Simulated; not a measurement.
**Moving the knobs of a GW run on MgSiP2 (I-42d)**

A base run on MgSiP2 (I-42d), then changed inputs.

Method: G0W0 on LDA, plane waves, PAW; PAW set soft_1.

## 1. Set-up

Symmetry: I-42d, No. 122, tetragonal system. The conventional cell has a = 5.721 Å, b = 5.721 Å, c = 10.095 Å, α = 90.00°, β = 90.00°, γ = 90.00°. Nearest to Mg lie 4 P at 2.54 Å. Si has 4 P at 2.25 Å nearest. Nearest to P lie 2 Si at 2.25 Å and 2 Mg at 2.54 Å. Farther neighbours are not listed.

Coordinates:

```cif
data_structure
_symmetry_space_group_name_H-M 'I-42d'
_symmetry_Int_Tables_number 122
_cell_length_a 5.7210
_cell_length_b 5.7210
_cell_length_c 10.0950
_cell_angle_alpha 90.000
_cell_angle_beta 90.000
_cell_angle_gamma 90.000
_cell_volume 330.41
loop_
_atom_site_label
_atom_site_type_symbol
_atom_site_symmetry_multiplicity
_atom_site_Wyckoff_symbol
_atom_site_fract_x
_atom_site_fract_y
_atom_site_fract_z
_atom_site_occupancy
Mg1 Mg 4 b 0.50000 0.50000 0.00000 1
Si1 Si 4 a 0.00000 0.00000 0.00000 1
P1 P 8 d 0.20788 0.25000 0.12500 1
```

Geometry: measured cell, ions relaxed with LDA. The runs that relaxed it are not among those shown.

## 2. The base run: 4×4×4 mesh, 161 empty bands, screening to 57 eV, PAW set soft_1 files

G0W0 replaces the xc potential by the self-energy, built once from these orbitals. Only a window of levels is corrected, while the sums run over the empty bands that the input names. This step takes PAW set soft_1 files.

File input.yaml:

```yaml
crystal:
  lattice:
    - [-2.8605, 2.8605, 5.0475]
    - [2.8605, -2.8605, 5.0475]
    - [2.8605, 2.8605, -5.0475]
  atoms:
    - { symbol: Mg, position: [0.5, 0.5, 0.0] }
    - { symbol: Mg, position: [0.25, 0.75, 0.5] }
    - { symbol: Si, position: [0.0, 0.0, 0.0] }
    - { symbol: Si, position: [0.75, 0.25, 0.5] }
    - { symbol: P, position: [0.375, 0.3328759086, 0.4578759086] }
    - { symbol: P, position: [0.6671240914, 0.125, 1.0421240914] }
    - { symbol: P, position: [0.875, 0.9171240914, 0.5421240914] }
    - { symbol: P, position: [0.0828759086, 0.625, -0.0421240914] }
kpoints:
  mp_grid: { grid: [4, 4, 4] }
hamiltonian:
  xc: lda
  pseudopotentials: { kind: paw, paw: { folder: soft_1 }, xc_functional: pbe }
scf:
  occupations: { method: fixed }
gw:
  n_empty_bands: 161
  ecut_chi: 57
  qp_bands: [v2, c2]
  qp_kpoints: band_edges
  screening: { model: contour_deformation }
```

The run is started by

```bash
> dft run input.yaml --threads 24 --pin off --max-ram 110592MiB --backend cuda --events-out ev --progress --plain --runs-dir out --devices 1 --max-vram 157GiB
```

Numbers of over 12 decimals in the logs are rounded to 6 here.

The program printed:

```text
GPUs: using 1 of 1 available (devices: 1).
Engine: dft, aarch64-unknown-linux-gnu
Pseudopotentials: kind: paw
Pseudopotential: Mg, paw, valence charge 10, recommended cutoff 420 eV (normal), soft_1/Mg.paw
Pseudopotential: Si, paw, valence charge 4, recommended cutoff 420 eV (normal), soft_1/Si.paw
Pseudopotential: P, paw, valence charge 5, recommended cutoff 420 eV (normal), soft_1/P.paw
Functional definition: SPW92
  exchange = slater_x
  correlation = pw_c
[...]
Crystal: 8 atoms, lattice volume = 165.204 Å³
Basis set: ecut = 420 eV, 3249 PW (Γ)
Bands: 32, of which v1, the nominal top of the filled ones, is band 24 counted from 1 (23 counted from 0)
Symmetry: 8 space group operations
Space group: I-42d (ITA 122), of the structure as read, at distance tolerance 5.5e-5 Å
k-points: 13 of 64 (time reversal used)
Non-local potential: Mg, projectors of the file, l = 0: 3, l = 1: 2, l = 2: 1
Non-local potential: Si, projectors of the file, l = 0: 2, l = 1: 2, l = 2: 1
Non-local potential: P, projectors of the file, l = 0: 2, l = 1: 2, l = 2: 1
PAW form: soft (Blöchl's): semilocal exchange-correlation on the pseudo side does not see the compensation charge
PAW frozen core: Mg, regenerated for the run's functional, and the local potential with it (the file was generated under x = pbe(κ = 0.804, μ = 0.219515), c = pbe(β = 0.066725))
PAW frozen core: Si, regenerated for the run's functional, and the local potential with it (the file was generated under x = pbe(κ = 0.804, μ = 0.219515), c = pbe(β = 0.066725))
PAW frozen core: P, regenerated for the run's functional, and the local potential with it (the file was generated under x = pbe(κ = 0.804, μ = 0.219515), c = pbe(β = 0.066725))
PAW one-centre angular grid: Mg, 110 points (default); XC on 64 Gauss nodes
PAW one-centre angular grid: Si, 110 points (default); XC on 64 Gauss nodes
PAW one-centre angular grid: P, 110 points (default); XC on 64 Gauss nodes
Initial density: superposition of atomic densities (chi_scale 0.1, normalization cell, long waves kept (reshape's long-wave potential 0.02 eV rms))
Initial wavefunctions: pseudopotential atomic-orbital guess
[...]
Functional: x = slater, c = lda
SCF iter   1: F=—  HF=-7928.883053 eV  |F-HF|=—  |Δ(HF+E_count)|=         —  Δρ=4.28e-2  dr2=3.57e0  ethr=3.10e-3  ⟨swp⟩=5.7  Hψ=1807  notcnv=0  defer=68
preconditioner: auto → Resta (q_TF=auto, 2.220 Å⁻¹)  ε∞=4.5  [insulator: Δε(μ)=1.670 eV  Ē_g=8.679 eV  n_scr=34 (ndim 8)  ℏωp=16.3 eV  f_vac=0.000  ε∞_Penn≈4.5]
SCF iter   2: F=—  HF=-7928.008358 eV  |F-HF|=—  |Δ(HF+E_count)|=   8.75e-1  Δρ=2.26e-2  dr2=8.70e-1  ethr=3.10e-3  ⟨swp⟩=2.4  Hψ=748  notcnv=0  defer=48
[...]
E_vxc        = -411.728712  (∫ρ·V_xc dr)
  E_paw        = -3646.544087  (= ΣΔE_a)
  E_vpaw       = -125.258492  (= ΣTr[D̂ρ^β])
  E_aug_tail   = -0.000197  (compensation charges beyond the density's cutoff)
  E_ewald      = -2234.953094
  E_core_change = 0.939027  (= ΣΔE_core)
  E_smearing   = -0.000000  (= −TS)
  E_closure    = -0.000000  (closes the sum)
  Σ components = -7927.767105   (vs F -7927.767105, Δ=0.00e0)
--- Band table (eV; the first three rows and the last of 13) ---
  k-point 0: bands = [... 20 lower, 3.4560, 4.9023, 4.9023, 5.2256, 6.3788, 7.4325, 7.9918, 8.9971, ... 4 higher]
  k-point 1: bands = [... 20 lower, 3.6923, 4.2088, 4.3445, 4.7224, 7.1770, 8.2657, 8.9197, 9.0631, ... 4 higher]
  k-point 2: bands = [... 20 lower, 4.3115, 4.3115, 4.8290, 4.8290, 7.4395, 7.4395, 8.4639, 8.4639, ... 4 higher]
  k-point 12: bands = [... 20 lower, 3.3165, 3.3165, 4.6180, 4.6180, 7.0495, 7.0495, 7.0931, 7.0931, ... 4 higher]
--- G₀W₀: contour deformation, 7 samples at zero and on the imaginary axis and 1 off it, 64 q-points, 161 empty bands' worth ---
  eigenvalues of the whole cell's RPA ε∞ on this k-mesh (on a slab, of 1 + 4πα/V) = 8.5813, 8.5813, 8.8300; static W/v taken at q = 0 is 0.115468
  bands read: the sum over 185 bands ends inside a degenerate multiplet in 4 slots, whose members it reads at an even weight; the widest, k=2: bands 185 to 186 (counted from 1) at 1/2 each
  gw.qp_kpoints: band_edges: 9 of 13 stored k-points solved, in 1 pass; an edge of the gap read off the rows below is read off those points alone
    valence top: of the k-points left out ik 5 came nearest to being solved in a further pass, in band 24 (counted from 1, as in the quasiparticle table): it holds the edge there only if its correction is more favourable than any solved in that band by at least 0.565 eV; those differ by 0.138 eV
    conduction bottom: of the k-points left out ik 8 came nearest to being solved in a further pass, in band 25 (counted from 1, as in the quasiparticle table): it holds the edge there only if its correction is more favourable than any solved in that band by at least 0.884 eV; those differ by 0.244 eV
    ik  band        ε_KS         Σx   Σc(E_QP)       V_xc       Z   E_QP_lin       E_QP  E_QP is
     0    23      4.9023   -15.6362     1.7105   -13.8529  0.7551     4.8294     4.8295  root
     0    24      5.2256   -15.4421     1.6091   -13.7792  0.7558     5.1719     5.1719  root
     0    25      6.3788    -5.5055    -3.4283    -9.3671  0.7844     6.8141     6.8121  root
     0    26      7.4325    -6.1322    -3.6842   -10.4164  0.7801     8.0372     8.0325  root
     1    23      4.3445   -14.8811     1.7960   -12.9593  0.7476     4.2185     4.2187  root
     1    24      4.7224   -15.4003     1.7919   -13.4949  0.7511     4.6087     4.6089  root
     1    25      7.1770    -5.8632    -3.6263   -10.0036  0.7795     7.6944     7.6910  root
     1    26      8.2657    -8.3551    -3.9590   -13.0940  0.7599     9.0559     9.0455  root
[...]
12    23      4.6180   -15.1318     1.9601   -12.9803  0.7447     4.4260     4.4266  root
    12    24      4.6180   -15.1318     1.9601   -12.9803  0.7447     4.4260     4.4266  root
    12    25      7.0495    -6.0666    -3.5147   -10.0697  0.7815     7.5409     7.5381  root
    12    26      7.0495    -6.0666    -3.5147   -10.0697  0.7815     7.5409     7.5381  root
[key lines of the parts left out:]
SCF converged after 8 iterations
Free energy (F): -7927.767105 eV
Fermi energy:    5.225601 eV
```

Elapsed: 3.6 s, on 1 × NVIDIA GB200 with 24 threads of Arm Neoverse V2, shared host; peak memory 1.4 GiB.

The column dr2 measures how far the density is from self-consistency, as an energy; F and HF (Harris–Foulkes) agree once it is small.

This step gave:

```yaml
bands_summed: 185
rpa_eps_infinity_on_this_mesh_eigenvalues: 8.581, 8.581, 8.830
plane_waves_in_the_screening_matrix: 155
q_points_in_the_mesh: 64
g0w0_gap_on_the_mesh: 1.640 eV
k_of_the_valence_top: 0, 0, 0
k_of_the_conduction_bottom: 0, 0, 0
starting_gap_on_the_mesh: 1.153 eV
z_at_the_valence_top: 0.7558
z_at_the_conduction_bottom: 0.7844
least_direct_g0w0_gap_on_the_computed_points: 1.640 eV
```

The gap on the mesh goes from 1.15 eV to 1.64 eV, a correction of +0.49 eV. Between the two edge states, bare exchange in place of the xc potential would open the gap by 5.52 eV, and correlation takes back 5.04 eV.

## 3. Variant: static remainder

This step: G0W0 on LDA, plane waves, norm-conserving pseudopotentials.

Changes to input.yaml since step 2:

```diff
@@ -18,3 +18,3 @@
   xc: lda
-  pseudopotentials: { kind: paw, paw: { folder: soft_1 }, xc_functional: pbe }
+  pseudopotentials: { kind: nc }
 scf:
@@ -22,4 +22,4 @@
 gw:
-  n_empty_bands: 161
-  ecut_chi: 57
+  n_empty_bands: 174
+  ecut_chi: 100
   qp_bands: [v2, c2]
@@ -27 +27,2 @@
   screening: { model: contour_deformation }
+  static_remainder: true
```

The program printed:

```text
Warning: gw takes pair_densities: pseudo, which can misplace gaps by tens of per cent, since gw.static_remainder lacks the terms of the atoms
GPUs: using 1 of 1 available (devices: 1).
[...]
device memory: the entry about to start is reckoned to put 3.4 GiB on a device that reports 182.5 GiB free (of which the cap on the GPU budget leaves the run 157.0 GiB)
GPU FFT provider: cuFFT
GPU libraries: cuBLAS 13.8.1, cuFFT 12.4.0, cuSOLVER 12.3.2
GPU matrix products: emulated (plane waves: as basis.precision tells), large ones in fixed point in workspaces of 1.00 GiB
Crystal: 8 atoms, lattice volume = 165.204 Å³
Basis set: ecut = 1142.878222 eV, 14467 PW (Γ)
Bands: 32, of which v1, the nominal top of the filled ones, is band 24 counted from 1 (23 counted from 0)
[... 1 set-up line as in the run before ...]
[...]
k-points: 13 of 64 (time reversal used)
[...]
GPU buffer pool allocated for 373248 grid points (all kernels)
GPU transforms: local potential and band sums: pruned to the plane-wave sphere, on 72×72×72
[...]
SCF iter   1: F=—  HF=-4219.713192 eV  |F-HF|=—  |Δ(HF+E_count)|=         —  Δρ=4.69e-2  dr2=3.73e0  ethr=3.10e-3  ⟨swp⟩=5.4  Hψ=1787  notcnv=0  defer=64
[...]
SCF iter   7: F=-4218.543010 eV  HF=-4218.543010 eV  |F-HF|=2.21e-8  |Δ(HF+E_count)|=   5.16e-7  Δρ=4.17e-6  dr2=5.19e-8  ethr=2.08e-10  ⟨swp⟩=14.6  Hψ=2467  notcnv=0
SCF 1 converged in 7 iterations: F = -4218.543010 eV  dr2 = 5.19e-8
[...]
NSCF: frozen V_eff on 13 k-points, pencils in batches of 32, up to order 128
[...]
NSCF: frozen V_eff on 13 k-points
G₀W₀ screening: q 1/13
[... further progress lines ...]
[...]
SCF converged after 7 iterations
Free energy (F): -4218.543010 eV
[...]
Internal energy: -4218.543010 eV  (E = F + TS)
E sigma→0 (E₀):  -4218.543010 eV
Fermi energy:    5.218591 eV
[...]
--- Band table (eV; the first three rows and the last of 13) ---
  k-point 0: bands = [... 20 lower, 3.4510, 4.8948, 4.8948, 5.2186, 6.3805, 7.4338, 7.9798, 8.9983, ... 4 higher]
  k-point 1: bands = [... 20 lower, 3.6863, 4.2051, 4.3386, 4.7162, 7.1782, 8.2619, 8.9193, 9.0669, ... 4 higher]
  k-point 2: bands = [... 20 lower, 4.3059, 4.3059, 4.8242, 4.8242, 7.4356, 7.4356, 8.4646, 8.4646, ... 4 higher]
  k-point 12: bands = [... 20 lower, 3.3106, 3.3106, 4.6138, 4.6138, 7.0508, 7.0508, 7.0935, 7.0935, ... 4 higher]
[...]
static-remainder magnitude (band-truncation diagnostic): 0.6294 eV
[...]
0    23      4.8948   -13.9714     1.3909   -11.8168  0.7502     4.1228     4.1311  root
     0    24      5.2186   -13.7696     1.2856   -11.7240  0.7506     4.4508     4.4586  root
     0    25      6.3805    -4.9339    -3.5866    -8.6854  0.7832     6.5457     6.5455  root
     0    26      7.4338    -5.4177    -3.8817    -9.5787  0.7787     7.7141     7.7131  root
     1    23      4.3386   -13.4105     1.5341   -11.1799  0.7433     3.6336     3.6421  root
     1    24      4.7162   -13.8302     1.4966   -11.5871  0.7465     3.9611     3.9697  root
     1    25      7.1782    -5.1254    -3.8157    -9.1243  0.7779     7.3619     7.3615  root
     1    26      8.2619    -6.3686    -4.2651   -10.7548  0.7556     8.3831     8.3828  root
[...]
12    23      4.6138   -13.7048     1.6978   -11.2791  0.7405     3.8766     3.8859  root
    12    24      4.6138   -13.7048     1.6978   -11.2791  0.7405     3.8766     3.8859  root
    12    25      7.0508    -5.3001    -3.7165    -9.1558  0.7797     7.1901     7.1898  root
    12    26      7.0508    -5.3001    -3.7165    -9.1558  0.7797     7.1901     7.1898  root
```

Run time: 6.1 s. Hardware: 1 × NVIDIA GB200 with 24 threads; peak memory 2.4 GiB; 22 s of CPU time.

Against the base:

```tsv
setting	base	variant
files	PAW set soft_1	norm-conserving
empty bands	161	174
screening cutoff (eV)	57	100
static remainder	-	true
```

```tsv
quantity	variant	base
starting gap on the mesh	1.162	1.153
G0W0 gap on the mesh	2.087	1.640
least direct G0W0 gap on the computed points	2.087	1.640
Z at the valence top	0.751	0.756
Z at the conduction bottom	0.783	0.784
```

## 4. Outcome

```
base             : 1.64 eV, 3.6 s
static remainder : 2.09 eV, 6.1 s
```

Static remainder: the gap moves by +0.45 eV (the plane-wave cutoff goes from 420 to 1142.88 eV); such settings are too crude to quote. The variant differs from the base in files, empty bands, screening cutoff and static remainder together, so the change can't be laid to one of them. This option needs pseudo pair densities, which the log warns can misplace gaps. All runs here use a coarse mesh and modest cutoffs; they test settings and are not final values.

[Paths, hosts, dates, memory and timing lines, banners, echoed tables and standing remarks are left out of the program output.]

[Logs are printed without paths, hosts, clocks, repeated set-up lines and the standing remarks that a program may print on its own settings, such as how far it seeks lower states.]

[Runs of the session that timed out or met a known fault of the program may be left out.]

[Cells called generated may have been cut or substituted from an entry of the Crystallography Open Database or the Materials Project.]

[Hosts, paths, dates, database ids (printed as entryN), source tags and the programs' standing remarks are cut or masked in the printed files.]
